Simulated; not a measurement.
**Collinear magnetic orders of Sr2IrO4**

A self-consistent run ends on one state, which hangs on the start. Several orders of Sr2IrO4 are therefore started and their energies compared.

Method: PBEsol with U = 2 eV on Ir d; plane-wave spin-polarised DFT, collinear, default PAW files, self-consistent single point.

Experimental background.

“The magnetic and crystal structures of Sr2IrO4: A neutron diffraction study” (2013, arxiv:1302.2890) reports for Sr2IrO4, tetragonal layered perovskite, by single-crystal neutron diffraction (self-flux grown single crystal, 8 mg, 4 K): moment (total ordered moment per Ir, in basal plane) 0.208 ± 0.003 μB [Temperature given only as low T; depends on the M4 spin model and Ir4+ form factor …].

### Step 1. The structure

Symmetry: I4_1/acd, No. 142, tetragonal system. Conventional cell: a = 5.493 Å, b = 5.493 Å, c = 25.777 Å, α = 90.00°, β = 90.00°, γ = 90.00°. Nearest to Sr lie 9 O at 2.35 to 3.05 Å. Ir has 6 O at 1.99 to 2.18 Å nearest. O has 1 Ir at 2.18 Å and 5 Sr at 2.35 to 2.76 Å nearest. Nearest to O lie 2 Ir at 1.99 Å and 4 Sr at 2.44 to 3.05 Å. Farther neighbours and most contacts between anions are not listed.

### Step 2. Run 1 (ferro ++++)

The first start has every moment pointing the same way.

The input, input.yaml:

```yaml
crystal:
  lattice:
    - [-2.7465, 2.7465, 12.888495]
    - [2.7465, -2.7465, 12.888495]
    - [2.7465, 2.7465, -12.888495]
  atoms:
    - { symbol: Sr, position: [0.17572, 0.17572, 0.0] }
    - { symbol: Sr, position: [0.92572, 0.42572, 0.5] }
    - { symbol: Sr, position: [0.07428, 0.57428, 0.5] }
    - { symbol: Sr, position: [0.32428, 0.32428, 0.0] }
    - { symbol: Sr, position: [0.57428, 0.07428, 0.5] }
    - { symbol: Sr, position: [0.82428, 0.82428, 0.0] }
    - { symbol: Sr, position: [0.67572, 0.67572, 0.0] }
    - { symbol: Sr, position: [0.42572, 0.92572, 0.5] }
    - { symbol: Ir, position: [0.5, 0.5, 0.0], spin: 1.0 }
    - { symbol: Ir, position: [0.25, 0.75, 0.5], spin: 1.0 }
    - { symbol: Ir, position: [0.75, 0.25, 0.5], spin: 1.0 }
    - { symbol: Ir, position: [0.0, 0.0, 0.0], spin: 1.0 }
    - { symbol: O, position: [0.08455, 0.08455, 0.0] }
    - { symbol: O, position: [0.83455, 0.33455, 0.5] }
    - { symbol: O, position: [0.16545, 0.66545, 0.5] }
    - { symbol: O, position: [0.41545, 0.41545, 0.0] }
    - { symbol: O, position: [0.66545, 0.16545, 0.5] }
    - { symbol: O, position: [0.91545, 0.91545, 0.0] }
    - { symbol: O, position: [0.58455, 0.58455, 0.0] }
    - { symbol: O, position: [0.33455, 0.83455, 0.5] }
    - { symbol: O, position: [0.44372, 0.44372, 0.38744] }
    - { symbol: O, position: [0.19372, 0.30628, 0.5] }
    - { symbol: O, position: [0.05628, 0.05628, 0.61256] }
    - { symbol: O, position: [0.80628, 0.69372, 0.5] }
    - { symbol: O, position: [0.30628, 0.80628, 0.11256] }
    - { symbol: O, position: [0.55628, 0.94372, 0.0] }
    - { symbol: O, position: [0.69372, 0.19372, 0.88744] }
    - { symbol: O, position: [0.94372, 0.55628, 0.0] }
magnetization:
  spin_polarized: true
kpoints:
  mp_grid: { grid: [8, 8, 8] }
hamiltonian:
  xc: pbesol
  hubbard:
    sites: [{ species: Ir, l: d, u_eff: 2.0 }]
    projectors: ortho-atomic
scf:
  occupations: { method: fermi_dirac, width: 0.05 }
checkpoint:
  write: ground.run
  compress: false
  write_wavefunctions: false
  write_every: 100000
```

Run with:

```bash
dft run input.yaml --threads 32 --pin off --max-ram 92160MiB --backend cuda --events-out ev --progress --plain --runs-dir out --max-vram 78GiB
```

Numbers of over 12 decimals in the logs are rounded to 6 here.

The log of the run:

```text
basis.fft_grid_basis auto: the FFT boxes are laid along the combinations [[1, 0, 1], [0, 1, 1], [0, 0, 1]] of the cell's own vectors, 5.493, 5.493 and 13.461 Å long. The dense box has 40×40×90 points. Along the cell's own vectors, as sized, it would have 90×90×90, 5.06 times as many. Of the 16 symmetry operations that the crystal satisfies within crystal.symmetry.tolerance (time reversal apart; of a slab, those that  [...]
Engine: dft, aarch64-unknown-linux-gnu
Pseudopotentials: kind: paw
Pseudopotential: Sr, paw, valence charge 10, recommended cutoff 420 eV (normal), Sr.paw
Pseudopotential: Ir, paw, valence charge 17, recommended cutoff 420 eV (normal), Ir.paw
Pseudopotential: O, paw, valence charge 6, recommended cutoff 420 eV (normal), O.paw
Functional definition: PBEsol
  exchange = pbesol_x
  correlation = pbesol_c
concurrent solve slots: 30 of 32 are kept, ahead of what memory takes: no pass of the eigensolver takes more rounds on 30
[...]
Crystal: 28 atoms, lattice volume = 388.885 Å³
Basis set: ecut = 420 eV, 7539 PW (Γ), FFT grids on a1+a3, a2+a3, a3
Bands: 152, of which v1, the nominal top of the filled ones, is band 122 counted from 1 (121 counted from 0)
Symmetry: 16 space group operations
Space group: I41/acd (ITA 142), of the structure as read, at distance tolerance 7.3e-5 Å
Magnetic group: BNS 142.561 (UNI 1221), of the structure as read, at distance tolerance 7.3e-5 Å
k-points: 59 of 512
Non-local potential: Sr, projectors of the file, l = 0: 3, l = 1: 2, l = 2: 2
Non-local potential: Ir, projectors of the file, l = 0: 3, l = 1: 2, l = 2: 2, l = 3: 1
Non-local potential: O, projectors of the file, l = 0: 2, l = 1: 2, l = 2: 1
PAW form: soft (Blöchl's): semilocal exchange-correlation on the pseudo side does not see the compensation charge
PAW frozen core: Sr, regenerated for the run's functional, and the local potential with it (the file was generated under x = pbe(κ = 0.804, μ = 0.219515), c = pbe(β = 0.066725))
PAW frozen core: Ir, regenerated for the run's functional, and the local potential with it (the file was generated under x = pbe(κ = 0.804, μ = 0.219515), c = pbe(β = 0.066725))
PAW frozen core: O, regenerated for the run's functional, and the local potential with it (the file was generated under x = pbe(κ = 0.804, μ = 0.219515), c = pbe(β = 0.066725))
PAW one-centre angular grid: Sr, 110 points (default); XC on 64 Gauss nodes
PAW one-centre angular grid: Ir, 590 points (default); XC on 64 Gauss nodes
PAW one-centre angular grid: O, 110 points (default); XC on 64 Gauss nodes
Initial density: superposition of atomic densities (chi_scale 0.1, normalization cell, long waves kept (reshape's long-wave potential 0.28 eV rms))
Starting moments: Σ|m| = 4 μB on 4 of 28 sites
Initial wavefunctions: pseudopotential atomic-orbital guess
[...]
Functional: x = pbesol(κ = 0.804, μ = 0.123457), c = pbesol(β = 0.046)
SCF iter   1: F=—  HF=-84142.333679 eV  |F-HF|=—  |Δ(HF+E_count)|=         —  Δρ=6.27e-2 (↑6.27e-2 ↓5.78e-2)  dr2=1.72e2  dr2_m=4.99e-1  M=4.349 μB ∫|m|=4.515 μB  β_m=0.30  ethr=3.10e-3  ⟨swp⟩=10.7  Hψ=97394  notcnv=0  defer=214
preconditioner: auto → Kerker (q_TF=auto, 2.524 Å⁻¹)  [metal: Δε(μ)=0.004 eV  Ē_g=13.133 eV  σ=0.050 eV  W_gap=0.02  n_scr=98 (ndim 8)  ℏωp=26.4 eV  f_vac=0.000  D(μ)=15.06/eV (n_scr^D=122)]
spin=Collinear: Kerker preconditioning applied to the charge; magnetization (m = ρ↑ − ρ↓) channel mixes plain (no charge-response kernel on spin).
SCF iter   2: F=—  HF=-84127.971873 eV  |F-HF|=—  |Δ(HF+E_count)|=    1.44e1  Δρ=3.70e-2 (↑3.70e-2 ↓3.32e-2)  dr2=4.61e1  dr2_m=3.01e-1  M=4.145 μB ∫|m|=4.343 μB  β_m=0.30  ethr=3.10e-3  ⟨swp⟩=3.0  Hψ=32690  notcnv=0  defer=1582
[...]
SCF iter  10: F=—  HF=-84116.815628 eV  |F-HF|=—  |Δ(HF+E_count)|=   2.20e-2  Δρ=2.08e-3 (↑2.02e-3 ↓2.08e-3)  dr2=1.92e-3  dr2_m=1.45e-2  M=3.659 μB ∫|m|=3.763 μB  β_m=0.30  ethr=6.06e-6  ⟨swp⟩=2.8  Hψ=29579  notcnv=0  defer=2584
Mixer restart at iter 10: flushing history
spin-set hold released at iteration 10 (site moments contracting): the magnetisation degrees of freedom join the quasi-Newton model from the next iteration; the mixer history was flushed
SCF iter  11: F=—  HF=-84116.827595 eV  |F-HF|=—  |Δ(HF+E_count)|=   1.20e-2  Δρ=2.11e-3 (↑1.51e-3 ↓2.11e-3)  dr2=1.81e-3  dr2_m=1.11e-2  M=3.614 μB ∫|m|=3.716 μB  β_m=0.55  ethr=7.87e-7  ⟨swp⟩=2.0  Hψ=18942  notcnv=0  defer=2584
[...]
SCF iter  21: F=-84116.855336 eV  HF=-84116.855336 eV  |F-HF|=1.60e-10  |Δ(HF+E_count)|=   6.01e-9  Δρ=4.57e-7 (↑3.89e-7 ↓4.57e-7)  dr2=1.34e-9  dr2_m=5.29e-10  M=3.243 μB ∫|m|=3.320 μB  ethr=2.61e-12  ⟨swp⟩=1.0  Hψ=47467  notcnv=0
SCF 1 converged in 21 iterations: F = -84116.855336 eV  dr2 = 1.34e-9
  greatest PAW one-centre occupation: 1.000 electrons in one spin orbital (limit 2), on the Ir atom at site 11 (counted from 0), in its partial waves of l = 0
concurrent solve slots: 30 of 32 are kept, ahead of what memory takes: no pass of the eigensolver takes more rounds on 30
[...]
Symmetry: 4 space group operations
k-points: 150 of 512
[...]
Starting moments: Σ|m| = 4 μB on 4 of 28 sites; this step starts from the density that it was given
[...]
SCF iter   1: F=—  HF=-84115.277114 eV  |F-HF|=—  |Δ(HF+E_count)|=         —  Δρ=2.18e-2 (↑3.08e-3 ↓2.18e-2)  dr2=7.62e-1  dr2_m=4.36e-1  M=3.944 μB ∫|m|=4.019 μB  ethr=4.10e-7  ⟨swp⟩=1.0  Hψ=358931  notcnv=0
preconditioner: auto → Kerker (q_TF=auto, 2.524 Å⁻¹)  [metal: Δε(μ)=0.025 eV  Ē_g=13.519 eV  σ=0.050 eV  W_gap=0.13  n_scr=98 (ndim 8)  ℏωp=26.4 eV  f_vac=0.013  D(μ)=4.94/eV (n_scr^D=22)]
spin=Collinear: Kerker preconditioning applied to the charge; magnetization (m = ρ↑ − ρ↓) channel mixes plain (no charge-response kernel on spin).
SCF iter   2: F=—  HF=-84116.854533 eV  |F-HF|=—  |Δ(HF+E_count)|=         —  Δρ=1.55e-3 (↑5.84e-4 ↓1.55e-3)  dr2=1.61e-2  dr2_m=1.44e-3  M=3.282 μB ∫|m|=3.363 μB  ethr=4.10e-7  ⟨swp⟩=1.0  Hψ=180053  notcnv=0
SCF iter   3: F=—  HF=-84116.855354 eV  |F-HF|=—  |Δ(HF+E_count)|=   8.21e-4  Δρ=8.59e-5 (↑7.78e-5 ↓8.59e-5)  dr2=2.25e-4  dr2_m=3.11e-6  M=3.255 μB ∫|m|=3.333 μB  ethr=4.10e-7  ⟨swp⟩=1.0  Hψ=100575  notcnv=0
SCF iter   4: F=—  HF=-84116.855336 eV  |F-HF|=—  |Δ(HF+E_count)|=   1.80e-5  Δρ=5.01e-6 (↑4.31e-6 ↓5.01e-6)  dr2=1.97e-7  dr2_m=3.66e-8  M=3.245 μB ∫|m|=3.322 μB  ethr=9.21e-8  ⟨swp⟩=1.0  Hψ=92400  notcnv=0
SCF iter   5: F=-84116.855336 eV  HF=-84116.855336 eV  |F-HF|=7.92e-9  |Δ(HF+E_count)|=   9.68e-8  Δρ=1.23e-6 (↑1.23e-6 ↓8.08e-7)  dr2=1.03e-8  dr2_m=1.80e-9  M=3.243 μB ∫|m|=3.320 μB  ethr=4.10e-11  ⟨swp⟩=1.9  Hψ=132865  notcnv=0
SCF iter   6: F=-84116.855336 eV  HF=-84116.855336 eV  |F-HF|=7.54e-9  |Δ(HF+E_count)|=  2.76e-10  Δρ=1.21e-6 (↑1.21e-6 ↓7.88e-7)  dr2=9.82e-9  dr2_m=1.72e-9  M=3.243 μB ∫|m|=3.320 μB  ethr=4.21e-12  ⟨swp⟩=1.0  Hψ=186942  notcnv=0
SCF 2 converged in 6 iterations: F = -84116.855336 eV  dr2 = 9.82e-9
an SCF from another whole filling of 4 corrected shells (8 electrons), with 12 of the crystal's symmetry operations given up (150 k-points in place of 59), reached no lower state that the run goes on to. This is no proof of a minimum. Whole fillings of corrected shells: 1 of 1 tried, 0 with no close
SCF converged after 21 iterations
Magnetization: 3.2429 μB (123.6214 up, 120.3786 down)
Absolute magnetization: 3.3228 μB (∫|ρ↑−ρ↓|, with the PAW one-centre terms)
Spin contamination: 0.0073 ħ² per cell (⟨S²⟩ above its minimum at these occupations)
Per-site moments (μB) at R_I (Å): [(0.00264807, 0.969411), (0.00264807, 0.969411), (0.00264807, 0.969411), (0.00264807, 0.969411), (0.00264807, 0.969411), (0.00264807, 0.969411), (0.00264807, 0.969411), (0.00264807, 0.969411), (0.349250, 0.821152), (0.349250, 0.821152), (0.349250, 0.821152), (0.349250, 0.821152), (0.016498, 0.899021), (0.016498, 0.899021), (0.016498, 0.899021), (0.0164 [...]
Free energy (F): -84116.855336 eV
Harris-Foulkes:  -84116.855336 eV  (|F-HF|=1.60e-10)
Internal energy: -84116.757397 eV  (E = F + TS)
E sigma→0 (E₀):  -84116.806366 eV
Entropy (-TS):   -0.097939 eV (-3.498 meV/atom)
Fermi energy:    10.775896 eV
--- Per-component energies (eV) ---
  E_band       = -1506.071933
  E_kinetic    = 7247.157951
  E_local      = -19190.406203  (includes V_loc(G=0)·N_el)
  E_nonlocal   = 2706.512162
  E_hartree    = 6785.745193
  E_xc         = -3607.021145
  E_vxc        = -3989.908686  (∫ρ·V_xc dr)
  E_hubbard    = 5.982209  (on-site DFT+U / exact-exchange correction)
  E_vhub       = -16.814532  (the Hubbard potential's part of the band-sum identity)
  E_paw        = -59942.479337  (= ΣΔE_a)
  E_vpaw       = -1834.143912  (= ΣTr[D̂ρ^β])
  E_aug_tail   = 0.039044  (compensation charges beyond the density's cutoff)
  E_ewald      = -18124.987796
  E_core_change = 2.700525  (= ΣΔE_core)
  E_smearing   = -0.097939  (= −TS)
  E_closure    = 0.000000  (closes the sum)
  Σ components = -84116.855336   (vs F -84116.855336, Δ=0.00e0)
Occupation matrices written to <dir>
```

The job ended after 71 s (1 × NVIDIA GB200 with 32 threads of Arm Neoverse V2, shared host; peak memory 12 GiB).

Site moment by element, in μB:

```csv
element,atoms,mean,spread (r.m.s.),least,largest
Sr,8,0.003,0.000,0.003,0.003
Ir,4,0.349,0.000,0.349,0.349
O,16,0.070,0.054,0.016,0.124
```

The atoms farthest from the mean of their element:

```csv
atom,"x, y, z (Å)",site moment (μB)
O25,"1.68, -1.06, 12.89",0.124
O26,"1.06, -1.06, 19.33",0.124
O27,"1.06, 3.81, 0.00",0.124
O28,"-1.06, 1.06, 19.33",0.124
O21,"1.06, 1.06, 6.44",0.124
O22,"1.68, 1.06, 0.00",0.124
O23,"1.68, 1.68, -6.44",0.124
O24,"1.06, 1.68, 12.89",0.124
```

The run ends ferromagnetic, with moments up to 0.349 μB.

### Step 3. Start 2: antiferro ++−−

Opposed moments come next; the k mesh has the same density, so that energies compare.

The shells start from the occupation matrices of the lowest run so far, in the hope that the orders share one orbital state.

Changes to input.yaml since step 2:

```diff
@@ -16,4 +16,4 @@
     - { symbol: Ir, position: [0.25, 0.75, 0.5], spin: 1.0 }
-    - { symbol: Ir, position: [0.75, 0.25, 0.5], spin: 1.0 }
-    - { symbol: Ir, position: [0.0, 0.0, 0.0], spin: 1.0 }
+    - { symbol: Ir, position: [0.75, 0.25, 0.5], spin: -1.0 }
+    - { symbol: Ir, position: [0.0, 0.0, 0.0], spin: -1.0 }
     - { symbol: O, position: [0.08455, 0.08455, 0.0] }
@@ -41,3 +41,64 @@
   hubbard:
-    sites: [{ species: Ir, l: d, u_eff: 2.0 }]
+    occupation_matrices:
+      a8_more:
+        matrix:
+          - [0.4798, 0.0, 0.0, 0.0, 0.0]
+          - [0.0, 0.9707, 0.0, 0.0, 0.0]
+          - [0.0, 0.0, 0.9707, 0.0, 0.0]
+          - [0.0, 0.0, 0.0, 0.9177, 0.1607]
+          - [0.0, 0.0, 0.0, 0.1607, 0.487]
+      a8_less:
+        matrix:
+          - [0.4639, 0.0, 0.0, 0.0, 0.0]
+          - [0.0, 0.7961, 0.0, 0.0, 0.0]
+          - [0.0, 0.0, 0.7961, 0.0, 0.0]
+          - [0.0, 0.0, 0.0, 0.8282, 0.158]
+          - [0.0, 0.0, 0.0, 0.158, 0.4845]
+      a9_more:
+        matrix:
+          - [0.4798, 0.0, 0.0, 0.0, 0.0]
+          - [0.0, 0.9707, 0.0, 0.0, 0.0]
+          - [0.0, 0.0, 0.9707, 0.0, 0.0]
+          - [0.0, 0.0, 0.0, 0.9177, 0.1607]
+          - [0.0, 0.0, 0.0, 0.1607, 0.487]
+      a9_less:
+        matrix:
+          - [0.4639, 0.0, 0.0, 0.0, 0.0]
+          - [0.0, 0.7961, 0.0, 0.0, 0.0]
+          - [0.0, 0.0, 0.7961, 0.0, 0.0]
+          - [0.0, 0.0, 0.0, 0.8282, 0.158]
+          - [0.0, 0.0, 0.0, 0.158, 0.4845]
+      a10_more:
+        matrix:
+          - [0.4798, 0.0, 0.0, 0.0, 0.0]
+          - [0.0, 0.9707, 0.0, 0.0, 0.0]
+          - [0.0, 0.0, 0.9707, 0.0, 0.0]
+          - [0.0, 0.0, 0.0, 0.9177, -0.1607]
+          - [0.0, 0.0, 0.0, -0.1607, 0.487]
+      a10_less:
+        matrix:
+          - [0.4639, 0.0, 0.0, 0.0, 0.0]
+          - [0.0, 0.7961, 0.0, 0.0, 0.0]
+          - [0.0, 0.0, 0.7961, 0.0, 0.0]
+          - [0.0, 0.0, 0.0, 0.8282, -0.158]
+          - [0.0, 0.0, 0.0, -0.158, 0.4845]
+      a11_more:
+        matrix:
+          - [0.4798, 0.0, 0.0, 0.0, 0.0]
+          - [0.0, 0.9707, 0.0, 0.0, 0.0]
+          - [0.0, 0.0, 0.9707, 0.0, 0.0]
+          - [0.0, 0.0, 0.0, 0.9177, -0.1607]
+          - [0.0, 0.0, 0.0, -0.1607, 0.487]
+      a11_less:
+        matrix:
+          - [0.4639, 0.0, 0.0, 0.0, 0.0]
+          - [0.0, 0.7961, 0.0, 0.0, 0.0]
+          - [0.0, 0.0, 0.7961, 0.0, 0.0]
+          - [0.0, 0.0, 0.0, 0.8282, -0.158]
+          - [0.0, 0.0, 0.0, -0.158, 0.4845]
+    sites:
+      - { site: 8, l: d, u_eff: 2.0, starting_ns: [{ spin: up, occupation_matrix: a8_more }, { spin: down, occupation_matrix: a8_less }] }
+      - { site: 9, l: d, u_eff: 2.0, starting_ns: [{ spin: up, occupation_matrix: a9_more }, { spin: down, occupation_matrix: a9_less }] }
+      - { site: 10, l: d, u_eff: 2.0, starting_ns: [{ spin: up, occupation_matrix: a10_less }, { spin: down, occupation_matrix: a10_more }] }
+      - { site: 11, l: d, u_eff: 2.0, starting_ns: [{ spin: up, occupation_matrix: a11_less }, { spin: down, occupation_matrix: a11_more }] }
     projectors: ortho-atomic
@@ -45,2 +106,3 @@
   occupations: { method: fermi_dirac, width: 0.05 }
+  lower_state_search: "off"
 checkpoint:
```

The log of the run:

```text
[...]
Crystal: 28 atoms, lattice volume = 388.885 Å³
Basis set: ecut = 420 eV, 7539 PW (Γ), FFT grids on a1+a3, a2+a3, a3
Bands: 152, of which v1, the nominal top of the filled ones, is band 122 counted from 1 (121 counted from 0)
Symmetry: 8 space group operations
[...]
k-points: 78 of 512
[...]
Starting moments: Σ|m| = 4 μB on 4 of 28 sites
Starting magnetic order: altermagnet, g-wave, planar spin-momentum locking; spin-degenerate planes through Γ normal to [0 1 1], [1 -1 0], [1 0 1], [1 1 2] of the run's lattice
[...]
SCF iter   1: F=—  HF=-84143.499641 eV  |F-HF|=—  |Δ(HF+E_count)|=         —  Δρ=6.03e-2 (↑6.03e-2 ↓6.03e-2)  dr2=1.64e2  dr2_m=6.72e-1  M=-0.000 μB ∫|m|=2.865 μB  β_m=0.30  ethr=3.10e-3  ⟨swp⟩=9.4  Hψ=123971  notcnv=0  defer=982
[...]
SCF iter   2: F=—  HF=-84128.875573 eV  |F-HF|=—  |Δ(HF+E_count)|=    1.46e1  Δρ=3.64e-2 (↑3.64e-2 ↓3.64e-2)  dr2=4.41e1  dr2_m=6.27e-1  M=-0.000 μB ∫|m|=1.584 μB  β_m=0.30  ethr=3.10e-3  ⟨swp⟩=3.0  Hψ=41707  notcnv=0  defer=2260
[...]
SCF 1 converged in 19 iterations: F = -84116.836845 eV  dr2 = 1.28e-9
[...]
SCF converged after 19 iterations
Magnetization: -0.0006 μB (121.9997 up, 122.0003 down)
Absolute magnetization: 0.0006 μB (∫|ρ↑−ρ↓|, with the PAW one-centre terms)
[...]
Per-site moments (μB) at R_I (Å): [(-4.5798394586326823e-7, 0.969411), (-4.579839458470744e-7, 0.969411), (-4.316623136707451e-7, 0.969411), (-4.316623135213717e-7, 0.969411), (-4.579839458570707e-7, 0.969411), (-4.5798394577242045e-7, 0.969411), (-4.3166231365808686e-7, 0.969411), (-4.3166231354591275e-7, 0.969411), (-6.338701328373354e-5, 0.821152), (-6.33870132838228e-5, 0.821152), (-5.695488519451818e-5, 0.821152), (-5.6954885194446596e-5, 0.821152), (-1.4663111434334601e-6, 0.899021), (-1.4663111434237212e-6, 0.899021), (-3.1435236134116894e-6, 0.89 [...]
Free energy (F): -84116.836845 eV
[...]
Internal energy: -84116.729555 eV  (E = F + TS)
E sigma→0 (E₀):  -84116.783200 eV
Entropy (-TS):   -0.107290 eV (-3.832 meV/atom)
Fermi energy:    10.788773 eV
[...]
--- Specified on-site occupations, and those of the state reported ---
  electrons in the specified blocks: 28.7788 specified, 28.8202 found
  site 8 (l=d) ↑: largest change of an orbital's occupation 0.0982; electrons 3.8259 specified, 3.6025 found; spectral distance 0.1399
[...]
site 10 (l=d) ↓: largest change of an orbital's occupation 0.0981; electrons 3.8259 specified, 3.6026 found; spectral distance 0.1398
[...]
Occupation matrices written to <dir>
```

The job ended after 8.2 s (1 × NVIDIA GB200 with 32 threads; peak memory 2.4 GiB; 2.1 min of CPU time).

Site moment by element, in μB:

```csv
element,atoms,mean,spread (r.m.s.),least,largest
Sr,8,0.0000,0.0000,0.0000,0.0000
Ir,4,-0.0001,0.0000,-0.0001,-0.0001
O,16,0.0000,0.0000,0.0000,0.0000
```

The atoms farthest from the mean of their element:

```csv
atom,"x, y, z (Å)",site moment (μB)
O13,"0.00, 0.00, 2.18",0.0000
O14,"0.00, 2.75, 8.62",0.0000
O18,"0.00, 0.00, 23.60",0.0000
O17,"0.00, 2.75, 4.26",0.0000
O21,"1.06, 1.06, 6.44",0.0000
O22,"1.68, 1.06, 0.00",0.0000
O24,"1.06, 1.68, 12.89",0.0000
O23,"1.68, 1.68, -6.44",0.0000
```

The run ends non-magnetic by the rule used here (no moment over 0.15 μB; the largest is 0.000), 0.660 meV an atom above the first run in free energy.

(Continued in part 2 of 2.)

[Logs and program files are shortened in this print: banners, set-up blocks, solver, clock and traceback lines can be left out without a mark of their own.]

[Logs are printed without paths, hosts, clocks, repeated set-up lines and the standing remarks that a program may print on its own settings, such as how far it seeks lower states.]

[Hosts, paths, dates, database ids (printed as entryN), source tags and the programs' standing remarks are cut or masked in the printed files.]

[Where a cell is said to come from a database of computed structures, the database is the Materials Project.]
